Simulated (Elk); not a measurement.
# Cost against accuracy in the optics of RbScS2

Settings are changed, step by step, from a base run on RbScS2.

Program: Elk 11.2.3 (patched build). Level of theory: DFT, LDA, all-electron APW+lo, Dirac cores, scalar-relativistic bands, independent-particle optical response without local fields. Results are calculated unless marked as measured.

Most raw output is cut from this account.

### 1. Set-up

The structure is trigonal, space group R-3m (No. 166). The conventional cell has a = 3.830 Å, b = 3.830 Å, c = 22.656 Å, α = 90.00°, β = 90.00°, γ = 120.00°. Nearest to Rb lie 6 S at 3.25 Å. Nearest to Sc lie 6 S at 2.61 Å. Nearest to S lie 3 Sc at 2.61 Å and 3 Rb at 3.25 Å. Farther neighbours and most contacts between anions are not listed.

### 2. Ground state

First the ground state: is it a metal or has it a gap?

This step: DFT, LDA, all-electron APW+lo, Dirac cores, scalar-relativistic bands, ground state (Elk 11.2.3 (patched build)).

Input file elk.in:

```
tasks
  0
  120

xctype
  3

nempty
  9

lorbcnd
  .true.

rgkmax
  7.0

swidth
  0.0018375

maxscl
  100

epsengy
  1e-05

sppath
  './'

avec
  3.618731042377 2.089275341441 14.271211693174
  -3.618731042377 2.089275341441 14.271211693174
  0.000000000000 -4.178550682883 14.271211693174

atoms
  3
  'Rb.in'
  1
  0.000000000000 0.000000000000 0.000000000000   0.000 0.000 0.000
  'Sc.in'
  1
  0.500000000000 0.500000000000 0.500000000000   0.000 0.000 0.000
  'S.in'
  2
  0.771890000000 0.771890000000 0.771890000000   0.000 0.000 0.000
  0.228110000000 0.228110000000 0.228110000000   0.000 0.000 0.000

ngridk
  8 8 8
```

Started as:

```sh
$ OMP_NUM_THREADS=4 elk
```

Wall time 39 s (4 threads of Arm Neoverse V1, shared host); peak memory 0.2 GiB; 2.2 min of CPU time.

This step gave:

* total energy: -4537 Ha
* Fermi energy: 4.692 eV
* DOS at the Fermi level: 1.93e-7 states/eV/cell
* gap on the k-mesh: 1.558 eV
* direct gap on the mesh: 2.344 eV

There is a gap, 1.56 eV on this mesh (points off the mesh can give less), so no carriers' term is needed.

### 3. Independent particles

With the density converged, the vertical transitions are summed over the zone.

This step: DFT, LDA, all-electron APW+lo, Dirac cores, scalar-relativistic bands, independent-particle optical response without local fields (Elk 11.2.3 (patched build)).

elk.in, as its differences from that of step 2:

```diff
@@ -1,4 +1,7 @@
 tasks
-  0
-  120
+  121
+
+optcomp
+  1 1
+  3 3
 
@@ -17,9 +20,7 @@
 swidth
-  0.0018375
+  0.0055124
 
-maxscl
-  100
-
-epsengy
-  1e-05
+wplot
+  400 100 0
+  0.0 0.58799
```

Started as:

```sh
$ OMP_NUM_THREADS=4 elk
```

Wall time 2.7 s (4 threads); peak memory 0.07 GiB.

Numbers from this step:

* electronic dielectric constant ε∞, mean over x, y and z (by symmetry where fewer were run): 6.629

The Im ε has structure finer than the step of the table below, so its rows give means over 0.5 eV, whole bins alone (the curve runs from 0 to 16.0 eV). Peaks (eV: height): E ∥ x 2.68: 8.62, 4.96: 7.12, 7.32: 4.11; E ∥ z 3.00: 5.28, 4.84: 6.89, 7.36: 6.99.

Sum at mesh points, not converged in k; values under the direct gap are tails of Lorentzian lines. Table of Im ε by photon energy; means over each step:

```
photon energy (eV)   E ∥ x   E ∥ z
               0.5  0.0617  0.0363
               1.0   0.148  0.0836
               1.5   0.323   0.168
               2.0    1.05   0.433
               2.5    6.09    2.13
               3.0    6.96    4.38
               3.5    5.01    3.50
               4.0    5.28    4.22
               4.5    6.66    5.87
               5.0    6.81    6.41
               5.5    6.18    5.36
               6.0    5.52    4.81
               6.5    3.20    4.58
               7.0    3.29    5.12
               7.5    3.91    6.30
               8.0    2.99    4.84
               8.5    2.83    3.58
               9.0    2.79    2.94
               9.5    2.72    2.65
              10.0    2.55    2.59
              10.5    1.99    2.26
              11.0    2.05    2.07
              11.5    1.86    1.91
              12.0    1.79    1.58
              12.5    1.62    1.41
              13.0    1.45    1.21
              13.5    1.46    1.08
              14.0    1.50    1.04
              14.5    1.79    1.05
              15.0    1.48   0.765
              15.5    1.18   0.753
```

### 4. RPA with local fields

Local fields let the induced charge screen the field inside the cell, which as a rule lowers ε, most along directions where the density is uneven.

This step: DFT, LDA, all-electron APW+lo, Dirac cores, scalar-relativistic bands, RPA, optical limit (Elk 11.2.3 (patched build)).

elk.in, as its differences from that of step 3:

```diff
@@ -1,3 +1,9 @@
 tasks
-  121
+  320
+
+fxctype
+  1
+
+gmaxrf
+  2.0
```

Started as:

```sh
$ OMP_NUM_THREADS=4 elk
```

It took 10 min on 4 threads; peak memory 0.37 GiB.

This step gave:

```
electronic dielectric constant ε∞, mean over x, y and z (by symmetry where fewer were run) : 5.628
```

The runs together, line E ∥ x. Im ε, E ∥ x against photon energy; read off at these points:

```
photon energy (eV)  base run  RPA with local fields
              0.00         0                      -
              0.50    0.0608                 0.0514
              1.00     0.145                  0.122
              1.50     0.310                  0.258
              2.00     0.893                  0.722
              2.50      6.36                   4.98
              2.68      8.62                   7.10
              3.00      7.11                   6.22
              3.50      4.93                   4.50
              4.00      5.30                   4.80
              4.50      6.63                   5.72
              5.00      7.09                   6.35
              5.50      6.31                   5.94
              6.00      5.84                   5.73
              6.50      3.07                   2.93
              7.00      3.29                   2.99
              7.32      4.11                   3.76
              7.50      4.01                   3.68
              8.00      2.92                   2.66
              8.50      2.87                   2.42
              9.00      2.82                   2.17
              9.50      2.69                   1.88
             10.00      2.62                   2.04
             10.50      1.94                   1.53
             11.00      2.06                   1.49
             11.50      1.84                   1.54
             12.00      1.79                   1.47
             12.50      1.59                   1.44
             13.00      1.44                   1.30
             13.50      1.48                   1.35
             14.00      1.43                   1.16
             14.50      1.83                   1.35
             15.00      1.47                   1.31
             15.50      1.16                  0.926
```

ε∞ goes from 6.63 to 5.63, at 15 times the base run's time with the bands' step included (this step alone took 10 min, against 2.7 s).

### 5. Bootstrap kernel

The bootstrap kernel takes its long-range strength from the dielectric function itself, with no typed parameter.

This step: DFT, LDA, all-electron APW+lo, Dirac cores, scalar-relativistic bands, linear-response TDDFT with the bootstrap kernel, optical limit (Elk 11.2.3 (patched build)).

elk.in, as its differences from that of step 4:

```diff
@@ -4,3 +4,3 @@
 fxctype
-  1
+  210
```

Started as:

```sh
$ OMP_NUM_THREADS=4 elk
```

Elapsed: 10 min, on 4 threads; peak memory 0.33 GiB; 38 min of CPU time.

This step gave:

```
electronic dielectric constant ε∞, mean over x, y and z (by symmetry where fewer were run) : 6.225
```

The runs together, line E ∥ x. Table of Im ε, E ∥ x by photon energy; read off at these points:

```
photon energy (eV)  RPA with local fields  bootstrap kernel
              0.50                 0.0514            0.0667
              1.00                  0.122             0.160
              1.50                  0.258             0.351
              2.00                  0.722              1.06
              2.50                   4.98              7.97
              2.64                   6.95              9.93
              2.68                   7.10              9.73
              3.00                   6.22              7.18
              3.50                   4.50              5.22
              4.00                   4.80              5.65
              4.50                   5.72              6.58
              5.00                   6.35              6.75
              5.50                   5.94              6.06
              6.00                   5.73              5.35
              6.50                   2.93              2.72
              7.00                   2.99              3.00
              7.32                   3.76              3.65
              7.50                   3.68              3.51
              8.00                   2.66              2.49
              8.50                   2.42              2.31
              9.00                   2.17              2.08
              9.50                   1.88              1.83
             10.00                   2.04              1.97
             10.50                   1.53              1.48
             11.00                   1.49              1.47
             11.50                   1.54              1.51
             12.00                   1.47              1.45
             12.50                   1.44              1.41
             13.00                   1.30              1.29
             13.50                   1.35              1.34
             14.00                   1.16              1.15
             14.50                   1.35              1.36
             15.00                   1.31              1.28
             15.50                  0.926             0.916
```

Against “RPA with local fields”: ε∞ goes from 5.63 to 6.22, at about the same cost with the bands' step included (this step alone took 10 min, against 10 min).

### 6. Ground state with PBE

The potential changes, so the ground state is converged anew from the last density.

This step: DFT, PBE, all-electron APW+lo, Dirac cores, scalar-relativistic bands, ground state (Elk 11.2.3 (patched build)).

elk.in, as its differences from that of step 5:

```diff
@@ -1,16 +1,7 @@
 tasks
-  320
-
-fxctype
-  210
-
-gmaxrf
-  2.0
-
-optcomp
-  1 1
-  3 3
+  1
+  120
 
 xctype
-  3
+  20
 
@@ -26,7 +17,9 @@
 swidth
-  0.0055124
+  0.0018375
 
-wplot
-  400 100 0
-  0.0 0.58799
+maxscl
+  100
+
+epsengy
+  1e-05
```

Started as:

```sh
$ OMP_NUM_THREADS=4 elk
```

Wall time 43 s (4 threads); peak memory 0.22 GiB.

Numbers from this step:

- total energy: -4544 Ha
- Fermi energy: 5.006 eV
- DOS at the Fermi level: 3.26e-8 states/eV/cell
- gap on the k-mesh: 1.741 eV
- direct gap on the mesh: 2.498 eV

With PBE the gap on the mesh is 1.74 eV, against 1.56 eV in the first ground state.

### 7. Functional PBE

Another local or semilocal functional on the same cell shows how much of the result is the choice of functional.

This step: DFT, PBE, all-electron APW+lo, Dirac cores, scalar-relativistic bands, independent-particle optical response without local fields (Elk 11.2.3 (patched build)).

elk.in, as its differences from that of step 6:

```diff
@@ -1,4 +1,7 @@
 tasks
-  1
-  120
+  121
+
+optcomp
+  1 1
+  3 3
 
@@ -17,9 +20,7 @@
 swidth
-  0.0018375
+  0.0055124
 
-maxscl
-  100
-
-epsengy
-  1e-05
+wplot
+  400 100 0
+  0.0 0.58799
```

Started as:

```sh
$ OMP_NUM_THREADS=4 elk
```

Wall time 2.8 s (4 threads); peak memory 0.07 GiB.

Numbers from this step:

```
electronic dielectric constant ε∞, mean over x, y and z (by symmetry where fewer were run) : 6.187
```

The runs together, line E ∥ x. Table of Im ε, E ∥ x by photon energy; read off at these points:

```
photon energy (eV)  base run  functional PBE
              0.00         0               0
              0.50    0.0608          0.0492
              1.00     0.145           0.114
              1.50     0.310           0.232
              2.00     0.893           0.564
              2.50      6.36            3.36
              2.68      8.62            6.33
              2.84      8.14            7.95
              3.00      7.11            7.62
              3.50      4.93            4.99
              4.00      5.30            4.59
              4.50      6.63            6.59
              4.76      6.91            7.21
              5.00      7.09            6.75
              5.50      6.31            5.87
              6.00      5.84            5.33
              6.50      3.07            3.11
              7.00      3.29            2.67
              7.32      4.11            3.70
              7.50      4.01            3.97
              8.00      2.92            3.23
              8.50      2.87            2.65
              9.00      2.82            2.80
              9.50      2.69            2.73
             10.00      2.62            2.76
             10.50      1.94            2.05
             11.00      2.06            1.98
             11.50      1.84            1.96
             12.00      1.79            1.70
             12.50      1.59            1.67
             13.00      1.44            1.49
             13.50      1.48            1.37
             14.00      1.43            1.27
             14.50      1.83            1.59
             15.00      1.47            1.70
             15.50      1.16            1.25
```

ε∞ goes from 6.63 to 6.19, at about the same cost with the bands' step included (this step alone took 2.8 s, against 2.7 s).

### 8. Ground state with TB-mBJ

This step: DFT, mBJ, all-electron APW+lo, Dirac cores, scalar-relativistic bands, ground state (Elk 11.2.3 (patched build)).

elk.in, as its differences from that of step 7:

```diff
@@ -1,10 +1,10 @@
 tasks
-  121
-
-optcomp
-  1 1
-  3 3
+  1
+  120
 
 xctype
-  20
+  100 208 12
+
+metagga
+  .true.
 
@@ -20,7 +20,9 @@
 swidth
-  0.0055124
+  0.0018375
 
-wplot
-  400 100 0
-  0.0 0.58799
+maxscl
+  100
+
+epsengy
+  1e-05
```

Started as:

```sh
$ OMP_NUM_THREADS=4 elk
```

Elapsed: 2.6 min, on 4 threads; peak memory 0.44 GiB.

Numbers from this step:

```
Fermi energy           : 5.194 eV
DOS at the Fermi level : 2.00e-9 states/eV/cell
gap on the k-mesh      : 2.568 eV
direct gap on the mesh : 3.101 eV
```

With TB-mBJ the gap on the mesh is 2.57 eV, against 1.56 eV in the first ground state.

### 9. Functional TB-mBJ

TB-mBJ opens gaps towards measured values at semilocal cost, and tends to narrow the bands.

This step: DFT, mBJ, all-electron APW+lo, Dirac cores, scalar-relativistic bands, independent-particle optical response without local fields (Elk 11.2.3 (patched build)).

elk.in, as its differences from that of step 8:

```diff
@@ -1,4 +1,7 @@
 tasks
-  1
-  120
+  121
+
+optcomp
+  1 1
+  3 3
 
@@ -20,9 +23,7 @@
 swidth
-  0.0018375
+  0.0055124
 
-maxscl
-  100
-
-epsengy
-  1e-05
+wplot
+  400 100 0
+  0.0 0.58799
```

Started as:

```sh
$ OMP_NUM_THREADS=4 elk
```

Run time: 3.2 s. Hardware: 4 threads; peak memory 0.14 GiB.

This step gave:

```
electronic dielectric constant ε∞, mean over x, y and z (by symmetry where fewer were run) : 4.959
```

TB-mBJ gaps from this build of Elk lie 0.1 to 0.25 eV off published all-electron values in test cases.

The Im ε, E ∥ x has structure finer than the step of the table below, so its rows give means over 0.5 eV, whole bins alone (the curve runs from 0 to 16.0 eV). Peaks (eV: height): base run 2.68: 8.62, 4.96: 7.12, 7.32: 4.11; functional TB-mBJ 3.60: 5.87, 4.84: 8.54, 8.88: 3.64.

The runs together, line E ∥ x. The Im ε, E ∥ x by photon energy; means over each step:

```
photon energy (eV)  base run  functional TB-mBJ
               0.5    0.0617             0.0240
               1.0     0.148             0.0527
               1.5     0.323             0.0936
               2.0      1.05              0.167
               2.5      6.09              0.355
               3.0      6.96               1.59
               3.5      5.01               4.99
               4.0      5.28               4.39
               4.5      6.66               5.59
               5.0      6.81               7.74
               5.5      6.18               5.96
               6.0      5.52               4.36
               6.5      3.20               2.79
               7.0      3.29               1.98
               7.5      3.91               1.86
               8.0      2.99               1.79
               8.5      2.83               2.93
               9.0      2.79               3.28
               9.5      2.72               2.72
              10.0      2.55               2.99
              10.5      1.99               2.85
              11.0      2.05               2.49
              11.5      1.86               2.09
              12.0      1.79               2.17
              12.5      1.62               1.80
              13.0      1.45               1.63
              13.5      1.46               1.53
              14.0      1.50               1.31
              14.5      1.79               1.08
              15.0      1.48              0.923
              15.5      1.18              0.907
```

ε∞ goes from 6.63 to 4.96, at 3.8 times the base run's time with the bands' step included (this step alone took 3.2 s, against 2.7 s).

### 10. RPA with local fields, TB-mBJ

This step: DFT, mBJ, all-electron APW+lo, Dirac cores, scalar-relativistic bands, RPA, optical limit (Elk 11.2.3 (patched build)).

elk.in, as its differences from that of step 9:

```diff
@@ -1,3 +1,9 @@
 tasks
-  121
+  320
+
+fxctype
+  1
+
+gmaxrf
+  2.0
```

Started as:

```sh
$ OMP_NUM_THREADS=4 elk
```

Run time: 11 min. Hardware: 4 threads; peak memory 0.4 GiB.

The run was cut off at its time limit.

### 11. Bootstrap kernel, TB-mBJ

A long-range kernel whose strength is iterated with ε.

This step: DFT, mBJ, all-electron APW+lo, Dirac cores, scalar-relativistic bands, linear-response TDDFT with the bootstrap kernel, optical limit (Elk 11.2.3 (patched build)).

elk.in, as its differences from that of step 10:

```diff
@@ -4,3 +4,3 @@
 fxctype
-  1
+  210
```

Started as:

```sh
$ OMP_NUM_THREADS=4 elk
```

Run time: 11 min. Hardware: 4 threads; peak memory 0.41 GiB.

The run was cut off at its time limit.

### 12. The ladder

Missteps, static runs and runs along another axis are left out of this table.

Times include the step that made the bands; memory is that of the last step alone.

Times are for 4 threads of Arm Neoverse V1, shared host. Results by setting:

```
no.                    run  electronic dielectric constant ε∞, mean over x, y and z (by symmetry where fewer were run)     time  memory (GiB)
  1  independent particles                                                                                       6.629     42 s          0.07
  2  RPA with local fields                                                                                       5.628   11 min          0.37
  3       bootstrap kernel                                                                                       6.225   11 min          0.33
  4         functional PBE                                                                                       6.187     45 s          0.07
  5      functional TB-mBJ                                                                                       4.959  2.6 min          0.14
```

### 13. What came out

```yaml
electronic_dielectric_constant_eps_infinity_mean_over_x_y_and_z_by_symmetry_where_fewer_were_run_independent_particles: 6.63
```

In words: ε∞ moves most in “functional TB-mBJ” (-25 %), “RPA with local fields” (-15 %) and “functional PBE” (-7 %). On the mesh the gap is 1.56 eV and the least direct gap 2.34 eV, so on this mesh the band edges lie at different points. With PBE the gap on the mesh is 1.74 eV, against 1.56 eV in the first ground state. With TB-mBJ the gap on the mesh is 2.57 eV, against 1.56 eV in the first ground state. Across the runs of step 12 the electronic dielectric constant ε∞, mean over x, y and z (by symmetry where fewer were run) runs from 4.96 (functional TB-mBJ) to 6.63 (independent particles), while the wall time spans a factor of 15. In the base spectrum excitons and phonon-assisted transitions are missing, and so are local fields; LDA gaps are as a rule too small, which pulls the onset down and ε∞ up. Long-range and bootstrap kernels model the attraction of electron and hole only roughly. In the base run the sum runs over mesh points 0.24 Å⁻¹ apart with no interpolation, so peaks are partly noise of the mesh and static values carry its error. Besides steps told in other documents, this task had 2 steps that ran out of time; those not told in a step above aren't shown.

[Machine, clock and banner lines and Python warnings are left out of the logs.]

[Logs are printed without paths, hosts, clocks, repeated set-up lines and the standing remarks that a program may print on its own settings, such as how far it seeks lower states.]

[Hosts, paths, dates, database ids (printed as entryN), source tags and the programs' standing remarks are cut or masked in the printed files.]
